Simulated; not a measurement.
## The (100) face of NaBi (slab Na3Bi2): surface electronic structure

Wanted: the bands by layer, the work function or ionisation potential, and valence spectra of the (100) face of NaBi (slab Na3Bi2).

Main program and level: unnamed code; DFT, PBEsol, plane-wave PAW, default files, scalar-relativistic, in the first sound run; inputs show where later runs differ.

## 1. Starting point

The cell holds 5 atoms: 3 Na and 2 Bi. Its edges and angles: a = 3.405 Å, b = 4.867 Å, c = 22.810 Å, α = 90.0°, β = 90.0°, γ = 90.0°. It derives from NaBi. How the cell was made: not stoichiometric; both faces alike. Regions: L1, 1 atom (1 Na); L2, 1 atom (1 Bi); L3, 1 atom (1 Na); rest, 2 atoms (1 Bi and 1 Na). Vacuum lies along c.

## 2. Relaxing the atoms

Levels and vacuum steps follow bond lengths, so the atoms are relaxed first. 1 atoms are held to stand for the bulk.

input.yaml

```yaml
crystal:
  lattice:
    - [3.40520362, 0.0, 0.0]
    - [0.0, 4.86713862, 0.0]
    - [0.0, 0.0, 22.81040724]
  atoms:
    - { symbol: Na, position: [0.5, 0.5, 0.649282895] }
    - { symbol: Bi, position: [1.0, 1.0, 0.574641447] }
    - { symbol: Na, position: [0.5, 0.5, 0.5] }
    - { symbol: Bi, position: [1.0, 1.0, 0.425358553] }
    - { symbol: Na, position: [0.5, 0.5, 0.350717105] }
kpoints:
  mp_grid: { grid: [10, 6, 1] }
scf:
  occupations: { method: fermi_dirac, width: 0.05 }
  n_extra_bands: 8
hamiltonian:
  xc: pbesol
  pseudopotentials: { kind: paw }
output:
  forces: true
  write_potential: true
  volumetric_format: []
relax:
  f_tol: 0.03
  max_steps: 45
  constraints: [{ sites: [2] }]
```

Run with:

```bash
dft run input.yaml --threads 2 --pin off --max-ram 4096MiB --backend cpu --events-out ev --progress --plain --runs-dir out
```

Numbers of over 12 decimals in the logs are rounded to 6 here.

What it wrote:

```text
scf.n_extra_bands = 8 over 29 filled bands (N_el = 57.0): the run solves 37 bands
Engine: dft, aarch64-unknown-linux-gnu
Pseudopotentials: kind: paw
Pseudopotential: Na, paw, valence charge 9, recommended cutoff 420 eV (normal), Na.paw
Pseudopotential: Bi, paw, valence charge 15, recommended cutoff 420 eV (normal), Bi.paw
Functional definition: PBEsol
  exchange = pbesol_x
  correlation = pbesol_c
Crystal: 5 atoms, lattice volume = 378.051 Å³
Basis set: ecut = 420 eV, 7363 PW (Γ), exchange–correlation on 48×72×320 points (8 copies of the dense FFT grid, shifted against one another)
Bands: 37, of which v1, the nominal top of the filled ones, is band 29 counted from 1 (28 counted from 0)
Symmetry: 8 space group operations
Space group: Pmmm (ITA 47), of the structure as read, at distance tolerance 7.2e-5 Å
k-points: 24 of 60
Non-local potential: Na, projectors of the file, l = 0: 3, l = 1: 2, l = 2: 1
Non-local potential: Bi, projectors of the file, l = 0: 2, l = 1: 2, l = 2: 2, l = 3: 2
PAW form: soft (Blöchl's): semilocal exchange-correlation on the pseudo side does not see the compensation charge
PAW frozen core: Na, regenerated for the run's functional, and the local potential with it (the file was generated under x = pbe(κ = 0.804, μ = 0.219515), c = pbe(β = 0.066725))
PAW frozen core: Bi, regenerated for the run's functional, and the local potential with it (the file was generated under x = pbe(κ = 0.804, μ = 0.219515), c = pbe(β = 0.066725))
PAW one-centre angular grid: Na, 110 points (default); XC on 64 Gauss nodes
PAW one-centre angular grid: Bi, 590 points (default); XC on 64 Gauss nodes
Initial density: superposition of atomic densities (neutral atoms: chi_scale 0, normalization atom), corrected by the library's trained network
Initial wavefunctions: pseudopotential atomic-orbital guess
Functional: x = pbesol(κ = 0.804, μ = 0.123457), c = pbesol(β = 0.046)
SCF iter   1: F=—  HF=-28912.480095 eV  |F-HF|=—  |Δ(HF+E_count)|=         —  Δρ=2.10e-3  dr2=1.28e-1  ethr=1.77e-3  ⟨swp⟩=8.8  Hψ=4547  notcnv=0  defer=3
preconditioner: auto → LDOS  [metal: Δε(μ)=0.037 eV  Ē_g=4.476 eV  σ=0.050 eV  W_gap=0.18  n_scr=46 (ndim 8)  ℏωp=5.7 eV  f_vac=0.578  D(μ)=2.86/eV (n_scr^D=8)  β→1.0]
SCF iter   2: F=—  HF=-28912.464200 eV  |F-HF|=—  |Δ(HF+E_count)|=   1.59e-2  Δρ=1.09e-3  dr2=3.65e-3  ethr=2.25e-4  ⟨swp⟩=3.8  Hψ=1831  notcnv=0  defer=39
SCF iter   3: F=—  HF=-28912.464142 eV  |F-HF|=—  |Δ(HF+E_count)|=   5.74e-5  Δρ=6.91e-4  dr2=1.95e-3  ethr=6.40e-6  ⟨swp⟩=2.0  Hψ=1706  notcnv=0  defer=39
SCF iter   4: F=—  HF=-28912.463483 eV  |F-HF|=—  |Δ(HF+E_count)|=   6.59e-4  Δρ=9.77e-5  dr2=8.17e-5  ethr=3.42e-6  ⟨swp⟩=2.0  Hψ=1654  notcnv=0  defer=39
iter 5 did not close the SCF: its close was put off for the readings that it lacked (scf_convergence_deferred on its scf_iter line)
SCF iter   5: F=-28912.463488 eV  HF=-28912.463494 eV  |F-HF|=6.07e-6  |Δ(HF+E_count)|=   1.11e-5  Δρ=4.67e-5  dr2=1.15e-5  ethr=1.43e-7  ⟨swp⟩=2.0  Hψ=1316  notcnv=0  defer=39
SCF iter   6: F=-28912.463493 eV  HF=-28912.463493 eV  |F-HF|=1.28e-7  |Δ(HF+E_count)|=   1.37e-6  Δρ=1.15e-5  dr2=9.18e-7  ethr=2.01e-8  ⟨swp⟩=9.0  Hψ=6684  notcnv=0
SCF 1 converged in 6 iterations: F = -28912.463493 eV  dr2 = 9.18e-7
  greatest PAW one-centre occupation: 0.999 electrons in one spin orbital (limit 2), on the Na atom at site 4 (counted from 0), in its partial waves of l = 0
relax step   1: F+E_penalty+E_count = -28912.46349299 eV  Δ(F+E_penalty+E_count) = +0.000e0 eV  max|allowed force component| = 2.549e-1 eV/Å  Δτ_max = 0.0000 Å  (6 SCF iters, dr2 threshold 2.25e-5 eV, accepted)
Initial density: handed on by an earlier stage of this run
Initial wavefunctions: those handed on with the density
iter 1 solved again at ethr=1.14e-5 eV; its pass at ethr=3.10e-3 eV (dr2=6.49e-3 eV) is discarded
SCF iter   1: F=—  HF=-28912.505382 eV  |F-HF|=—  |Δ(HF+E_count)|=         —  Δρ=5.66e-4  dr2=4.07e-3  ethr=1.14e-5  ⟨swp⟩=2.0  Hψ=3061  notcnv=0  defer=41
preconditioner: auto → LDOS  [metal: Δε(μ)=0.100 eV  Ē_g=4.636 eV  σ=0.050 eV  W_gap=0.45  n_scr=46 (ndim 8)  ℏωp=5.7 eV  f_vac=0.584  D(μ)=2.34/eV (n_scr^D=6)  β→1.0]
SCF iter   2: F=—  HF=-28912.505136 eV  |F-HF|=—  |Δ(HF+E_count)|=   2.46e-4  Δρ=1.06e-4  dr2=6.11e-5  ethr=7.15e-6  ⟨swp⟩=2.0  Hψ=1048  notcnv=0  defer=41
SCF iter   3: F=—  HF=-28912.505108 eV  |F-HF|=—  |Δ(HF+E_count)|=   2.80e-5  Δρ=5.72e-5  dr2=1.05e-5  ethr=7.13e-9  ⟨swp⟩=14.7  Hψ=9246  notcnv=0
SCF iter   4: F=-28912.505109 eV  HF=-28912.505109 eV  |F-HF|=8.97e-7  |Δ(HF+E_count)|=   1.54e-6  Δρ=2.52e-5  dr2=2.17e-6  ethr=7.13e-9  ⟨swp⟩=10.8  Hψ=7371  notcnv=0
SCF 2 converged in 4 iterations: F = -28912.505109 eV  dr2 = 2.17e-6
relax step   2: F+E_penalty+E_count = -28912.50510860 eV  Δ(F+E_penalty+E_count) = -4.162e-2 eV  max|allowed force component| = 1.517e-1 eV/Å  Δτ_max = 0.0988 Å  (4 SCF iters, dr2 threshold 4.06e-6 eV, accepted)
SCF iter   1: F=—  HF=-28912.522535 eV  |F-HF|=—  |Δ(HF+E_count)|=         —  Δρ=7.50e-4  dr2=4.50e-3  ethr=1.49e-4  ⟨swp⟩=5.7  Hψ=3034  notcnv=0  defer=48
preconditioner: auto → LDOS  [insulator: Δε(μ)=0.150 eV  Ē_g=4.883 eV  σ=0.050 eV  W_gap=0.59  n_scr=46 (ndim 8)  ℏωp=5.8 eV  f_vac=0.595  D(μ)=1.99/eV (n_scr^D=6)  ε∞_Penn≈2.4  β→1.0]
SCF iter   2: F=—  HF=-28912.523327 eV  |F-HF|=—  |Δ(HF+E_count)|=   7.91e-4  Δρ=1.51e-4  dr2=3.38e-4  ethr=7.89e-6  ⟨swp⟩=2.0  Hψ=1322  notcnv=0  defer=52
SCF iter   3: F=—  HF=-28912.523295 eV  |F-HF|=—  |Δ(HF+E_count)|=   3.14e-5  Δρ=6.75e-5  dr2=1.98e-5  ethr=5.93e-7  ⟨swp⟩=2.0  Hψ=1474  notcnv=0  defer=52
SCF iter   4: F=—  HF=-28912.523304 eV  |F-HF|=—  |Δ(HF+E_count)|=   8.30e-6  Δρ=4.35e-5  dr2=4.62e-6  ethr=2.52e-9  ⟨swp⟩=11.1  Hψ=7794  notcnv=0
SCF iter   5: F=-28912.523302 eV  HF=-28912.523302 eV  |F-HF|=5.94e-8  |Δ(HF+E_count)|=   1.85e-6  Δρ=5.27e-6  dr2=1.78e-7  ethr=2.52e-9  ⟨swp⟩=10.1  Hψ=7277  notcnv=0
SCF 3 converged in 5 iterations: F = -28912.523302 eV  dr2 = 1.78e-7
relax step   3: F+E_penalty+E_count = -28912.52330173 eV  Δ(F+E_penalty+E_count) = -1.819e-2 eV  max|allowed force component| = 3.615e-2 eV/Å  Δτ_max = 0.1426 Å  (5 SCF iters, dr2 threshold 1.44e-6 eV, accepted)
SCF iter   1: F=—  HF=-28912.524286 eV  |F-HF|=—  |Δ(HF+E_count)|=         —  Δρ=1.31e-4  dr2=8.57e-5  ethr=2.70e-6  ⟨swp⟩=3.3  Hψ=2409  notcnv=0  defer=50
preconditioner: auto → LDOS  [insulator: Δε(μ)=0.153 eV  Ē_g=4.853 eV  σ=0.050 eV  W_gap=0.60  n_scr=46 (ndim 8)  ℏωp=5.8 eV  f_vac=0.593  D(μ)=2.03/eV (n_scr^D=6)  ε∞_Penn≈2.4  β→1.0]
SCF iter   2: F=—  HF=-28912.524258 eV  |F-HF|=—  |Δ(HF+E_count)|=   2.79e-5  Δρ=2.96e-5  dr2=5.39e-6  ethr=1.50e-7  ⟨swp⟩=2.2  Hψ=1314  notcnv=0  defer=50
SCF iter   3: F=—  HF=-28912.524262 eV  |F-HF|=—  |Δ(HF+E_count)|=   3.32e-6  Δρ=1.96e-5  dr2=2.34e-6  ethr=9.46e-9  ⟨swp⟩=2.0  Hψ=1518  notcnv=0  defer=50
SCF iter   4: F=—  HF=-28912.524261 eV  |F-HF|=—  |Δ(HF+E_count)|=   3.88e-7  Δρ=3.75e-6  dr2=1.21e-7  ethr=4.10e-9  ⟨swp⟩=2.0  Hψ=1475  notcnv=0  defer=50
SCF iter   5: F=-28912.524261 eV  HF=-28912.524261 eV  |F-HF|=7.79e-9  |Δ(HF+E_count)|=   3.42e-8  Δρ=1.86e-6  dr2=1.64e-8  ethr=1.75e-10  ⟨swp⟩=9.5  Hψ=5591  notcnv=0
SCF 4 converged in 5 iterations: F = -28912.524261 eV  dr2 = 1.64e-8
relax step   4: F+E_penalty+E_count = -28912.52426142 eV  Δ(F+E_penalty+E_count) = -9.597e-4 eV  max|allowed force component| = 2.656e-3 eV/Å  Δτ_max = 0.0262 Å  (5 SCF iters, accepted)
NSCF: frozen V_eff on 24 k-points
the band table was solved once a step of the walk had ended and its energy, with any forces and stress, was formed, with the checks that follow a solve (4997 applications of the Hamiltonian). They found nothing against the state; the energy, forces and stress were not computed again (output.eigenvalues in the input reference)
WARN: The output density's exchange-correlation potential varies sharply where the density is thin. Do not read a vacuum level from v_tot or v_xc, or from such a field of the output density. On a cell that repeats whose density bears no net charge and no dipole along the vacuum's axis use v_es (v_loc + v_h of the components); under efield.dipole_correction with no amplitude use v_es + v_field, which holds any externa [...]
SCF converged after 5 iterations
Free energy (F): -28912.524261 eV
Harris-Foulkes:  -28912.524261 eV  (|F-HF|=7.79e-9)
Internal energy: -28912.506653 eV  (E = F + TS)
E sigma→0 (E₀):  -28912.515457 eV
Entropy (-TS):   -0.017608 eV (-3.522 meV/atom)
Fermi energy:    1.000227 eV
--- Per-component energies (eV) ---
  E_band       = -1207.342583
  E_kinetic    = 968.584153
  E_local      = -36605.639871  (includes V_loc(G=0)·N_el)
  E_nonlocal   = 1468.880044
  E_hartree    = 17044.057085
  E_xc         = -414.307676
  E_vxc        = -435.594218  (∫ρ·V_xc dr)
  E_paw        = -21779.687479  (= ΣΔE_a)
  E_vpaw       = -691.682042  (= ΣTr[D̂ρ^β])
  E_aug_tail   = -0.001000  (compensation charges beyond the density's cutoff)
  E_ewald      = 10405.264505
  E_core_change = 0.343586  (= ΣΔE_core)
  E_smearing   = -0.017608  (= −TS)
  E_closure    = 0.000000  (closes the sum)
  Σ components = -28912.524261   (vs F -28912.524261, Δ=0.00e0)
--- Forces (eV/Å), atoms counted from 1 ---
  atom   1  Na     0.00000000     0.00000000    -0.00265624
  atom   2  Bi     0.00000000     0.00000000     0.00121694
  atom   3  Na     0.00000000     0.00000000     0.00000000
  atom   4  Bi     0.00000000     0.00000000    -0.00121694
  atom   5  Na     0.00000000     0.00000000     0.00265624
  max |Σ_I F_I| component: 6.31e-30 eV/Å
--- Band table (eV; the first three rows and the last of 24) ---
  k-point 0: bands = [... 25 lower, -0.6731, -0.3278, 0.1030, 1.1001, 2.2383, 2.4445, 3.0348, 3.4078, ... 4 higher]
  k-point 1: bands = [... 25 lower, -1.5640, -0.8085, 0.0193, 1.5968, 2.5722, 3.1227, 3.5434, 3.9057, ... 4 higher]
  k-point 2: bands = [... 25 lower, -1.9924, -1.6600, 0.3418, 1.7802, 2.5522, 3.2292, 4.0061, 4.0952, ... 4 higher]
  k-point 23: bands = [... 25 lower, -1.8258, -0.7933, -0.0975, 0.0304, 2.5657, 2.6391, 3.4851, 4.2015, ... 4 higher]
--- Relaxed structure (4 steps of the walk, 4 accepted, 0 SCFs on fresh bases) ---
  F+E_penalty+E_count = -28912.52426142 eV   max|allowed force component| = 2.656e-3 eV/Å
  atoms:
    - { symbol: Na, position: [0.5, 0.5, 0.639847] }
    - { symbol: Bi, position: [1.0, 1.0, 0.575123] }
    - { symbol: Na, position: [0.5, 0.5, 0.500000] }
    - { symbol: Bi, position: [1.0, 1.0, 0.424877] }
    - { symbol: Na, position: [0.5, 0.5, 0.360153] }
```

The job ended after 30 s (2 threads of Arm Neoverse V2, shared host; peak memory 0.69 GiB; 59 s of CPU time).

The steps of the relaxation:

```csv
step,energy less that of the first step (eV),largest force component (eV/Å)
1,0.0000,0.2549
2,-0.0416,0.1517
3,-0.0598,0.0361
4,-0.0608,0.0027
```

The run keeps the 8 symmetry operations that it works with, so distortions that break them were not tested.

The atoms that moved most (Å):

```csv
atom,dx,dy,dz,length
Na1,0.000,0.000,-0.215,0.215
Na5,0.000,0.000,0.215,0.215
Bi4,0.000,0.000,-0.011,0.011
Bi2,0.000,0.000,0.011,0.011
```

Final coordinates:

```xyz
5
Lattice="3.4052 0.0000 0.0000 0.0000 4.8671 0.0000 0.0000 0.0000 22.8104" Properties=species:S:1:pos:R:3
Na    1.7026    2.4336   14.5952
Bi    3.4052    4.8671   13.1188
Na    1.7026    2.4336   11.4052
Bi    3.4052    4.8671    9.6916
Na    1.7026    2.4336    8.2152
```

This step gave:

| Quantity | Value |
| --- | --- |
| free energy | -28912.5243 eV |
| energy at zero smearing | -28912.5155 eV |
| smearing term TS | 0.01761 eV |
| Fermi energy | 1.000 eV |
| symmetry operations | 8 |
| work function, upper face | 2.439 eV |
| work function, lower face | 2.439 eV |

The relaxation ends 12 meV an atom lower, with a largest force component of 0.0027 eV/Å on the free atoms.

## 3. Bands by layer

This is the main run. States are solved along the surface zone's path and weighed by where they lie along the normal, since photoemission sees the top layers.

input.yaml

```yaml
crystal:
  lattice:
    - [3.40520362, 0.0, 0.0]
    - [0.0, 4.86713862, 0.0]
    - [0.0, 0.0, 22.81040724]
  atoms:
    - { symbol: Na, position: [0.5, 0.5, 0.6398472409] }
    - { symbol: Bi, position: [1.0, 1.0, 0.5751234145] }
    - { symbol: Na, position: [0.5, 0.5, 0.5] }
    - { symbol: Bi, position: [1.0, 1.0, 0.4248765855] }
    - { symbol: Na, position: [0.5, 0.5, 0.3601527591] }
kpoints:
  mp_grid: { grid: [12, 8, 1] }
scf:
  occupations: { method: fermi_dirac, width: 0.05 }
  n_extra_bands: 8
hamiltonian:
  xc: pbesol
  pseudopotentials: { kind: paw }
output:
  forces: true
  write_potential: true
  volumetric_format: []
  efg: { contact_densities: true }
  dos:
    projected: true
    de: 0.05
    e_range: [-30, 12]
    method: { smearing: { sigma: 0.15, scheme: gaussian } }
  eigenstates:
    kpoints:
      - [0.5, 0.0, 0.0]
      - [0.46428571, 0.0, 0.0]
      - [0.42857143, 0.0, 0.0]
      - [0.39285714, 0.0, 0.0]
      - [0.35714286, 0.0, 0.0]
      - [0.32142857, 0.0, 0.0]
      # [... 40 more points ...]
      - [0.5, 0.1, 0.0]
      - [0.5, 0.05, 0.0]
    e_range: [-8.0, 4.0]
    unfold:
      supercell_matrix: [[1, 0, 0], [0, 1, 0], [0, 0, 1]]
      layers:
        axis: 3
        edges: [0.175359, 0.444019, 0.462679, 0.537321, 0.555981, 0.824641]
```

What it wrote:

```text
[...]
Bi: output.efg is read without spin–orbit coupling, which moves field gradients at and beside such atoms by some per cent and up to a factor of two; PAW files take it under magnetization.noncollinear and magnetization.spin_orbit
[...]
Crystal: 5 atoms, lattice volume = 378.051 Å³
Basis set: ecut = 420 eV, 7363 PW (Γ), exchange–correlation on 48×72×320 points (8 copies of the dense FFT grid, shifted against one another)
Bands: 37, of which v1, the nominal top of the filled ones, is band 29 counted from 1 (28 counted from 0)
Symmetry: 8 space group operations
[...]
k-points: 35 of 96
[...]
SCF iter   1: F=—  HF=-28912.564420 eV  |F-HF|=—  |Δ(HF+E_count)|=         —  Δρ=2.16e-3  dr2=1.18e-1  ethr=1.77e-3  ⟨swp⟩=9.2  Hψ=6673  notcnv=0  defer=10
[...]
SCF iter   7: F=-28912.544718 eV  HF=-28912.544718 eV  |F-HF|=1.43e-8  |Δ(HF+E_count)|=   4.22e-7  Δρ=1.42e-6  dr2=7.87e-9  ethr=1.75e-10  ⟨swp⟩=17.7  Hψ=10439  notcnv=0
SCF 1 converged in 7 iterations: F = -28912.544718 eV  dr2 = 7.87e-9
[...]
NSCF: frozen V_eff on 48 k-points
[...]
SCF converged after 7 iterations
Free energy (F): -28912.544718 eV
[...]
Internal energy: -28912.531144 eV  (E = F + TS)
E sigma→0 (E₀):  -28912.537931 eV
Entropy (-TS):   -0.013574 eV (-2.715 meV/atom)
Fermi energy:    0.996360 eV
[...]
--- Forces (eV/Å), atoms counted from 1 ---
  atom   1  Na     0.00000000     0.00000000    -0.01995971
  atom   2  Bi     0.00000000     0.00000000     0.06039680
  atom   3  Na     0.00000000     0.00000000     0.00000000
  atom   4  Bi     0.00000000    -0.00000000    -0.06039680
  atom   5  Na     0.00000000     0.00000000     0.01995971
  max |Σ_I F_I| component: 3.47e-18 eV/Å
--- PAW observables at the nuclei: V_zz in 10²¹ V/m², potentials from the cell's mean, atoms counted from 1 ---
  atom   1  Na V_zz =    +1.068616   η = 0.7043   by run symmetry: allowed
            electrostatic potential = -971.253107 V   contact ρ = 5877.381982 e/Å³
  atom   2  Bi V_zz =   -58.478232   η = 0.3280   by run symmetry: allowed
            electrostatic potential = -17819.465031 V   contact ρ = 17883780.871930 e/Å³
  atom   3  Na V_zz =    -0.367763   η = 0.6446   by run symmetry: allowed
            electrostatic potential = -971.727061 V   contact ρ = 5876.792077 e/Å³
  atom   4  Bi V_zz =   -58.478232   η = 0.3280   by run symmetry: allowed
            electrostatic potential = -17819.465031 V   contact ρ = 17883780.871930 e/Å³
  atom   5  Na V_zz =    +1.068616   η = 0.7043   by run symmetry: allowed
            electrostatic potential = -971.253107 V   contact ρ = 5877.381982 e/Å³
--- Band table (eV; the first three rows and the last of 35) ---
  k-point 0: bands = [... 25 lower, -0.6390, -0.3079, 0.1398, 1.1159, 2.2519, 2.4576, 3.0535, 3.3991, ... 4 higher]
  k-point 1: bands = [... 25 lower, -1.2350, -0.5597, 0.0176, 1.4881, 2.5458, 2.7631, 3.4853, 3.6361, ... 4 higher]
  k-point 2: bands = [... 25 lower, -2.0853, -1.2421, 0.1787, 1.7557, 2.6237, 3.4439, 3.7820, 4.0688, ... 4 higher]
  k-point 34: bands = [... 25 lower, -1.7747, -0.7645, -0.0707, 0.0612, 2.5951, 2.6660, 3.5151, 4.2152, ... 4 higher]
```

Run time: 28 s. Hardware: 2 threads; peak memory 0.86 GiB.

This step gave:

- free energy: -28912.5447 eV
- energy at zero smearing: -28912.5379 eV
- smearing term TS: 0.01357 eV
- Fermi energy: 0.9964 eV
- zero of energy: Fermi level
- share of occupied states in no projected shell: 0.0039 of the occupied states in the window
- DOS at the Fermi level: 1.713 states/eV/cell
- work function, upper face: 2.426 eV
- work function, lower face: 2.426 eV

A(k,E), total over k along the path and E. Zero: Fermi level.

Values in eV⁻¹, 12 rows by 16 columns, each cell a mean:
```
2.11 1.92 1.92 2.05 1.89 2.22 2.50 1.86 2.32 1.57 1.14 2.09 1.71 1.91 2.26 2.13
0.77 1.10 1.66 2.68 2.11 1.93 1.39 1.22 1.15 1.74 1.33 1.21 1.77 1.60 0.69 0.65
1.78 1.01 1.27 1.52 1.29 1.07 1.10 1.33 1.40 1.80 1.05 0.79 0.48 0.50 0.89 1.69
1.11 1.79 1.88 1.29 1.09 0.73 0.40 0.71 0.91 1.25 1.00 0.21 0.25 0.39 1.04 1.10
0.50 0.76 2.39 1.97 1.66 1.21 0.90 0.61 0.41 0.28 1.03 1.06 1.71 1.79 1.47 0.64
0.74 1.50 0.80 0.88 1.30 1.35 0.60 0.22 0.22 0.46 1.93 2.24 1.23 1.02 0.58 0.62
0.85 1.10 0.86 0.70 0.44 0.87 1.65 1.65 1.65 1.65 1.24 1.46 1.10 1.00 0.86 0.75
1.02 0.35 0.13 0.40 0.70 0.67 0.85 1.08 1.05 0.92 0.35 0.34 0.92 0.98 1.03 1.06
0.20 0.06 0.05 0.06 0.08 0.08 0.10 0.21 0.23 0.12 0.07 0.07 0.11 0.13 0.19 0.25
0.05 0.03 0.03 0.03 0.03 0.04 0.04 0.05 0.05 0.04 0.03 0.04 0.04 0.04 0.05 0.05
0.02 0.02 0.02 0.02 0.02 0.02 0.02 0.03 0.03 0.02 0.02 0.02 0.02 0.02 0.03 0.03
0.02 0.01 0.01 0.01 0.02 0.02 0.02 0.02 0.02 0.02 0.02 0.02 0.02 0.02 0.02 0.02
```
Columns: k along the path (Å⁻¹) from 0 to 3.14; rows upwards: E (eV) from -7.7 to 3.18.

(Part 1 of 3 ends here.)

[Logs are printed without paths, hosts, clocks, repeated set-up lines and the standing remarks that a program may print on its own settings, such as how far it seeks lower states.]

[Hosts, paths, dates, database ids (printed as entryN), source tags and the programs' standing remarks are cut or masked in the printed files.]

[Maps of the electrostatic potential energy from the program leave out the sawtooth potential of an applied field or a dipole correction, so their vacuum need not be flat; work functions include it.]
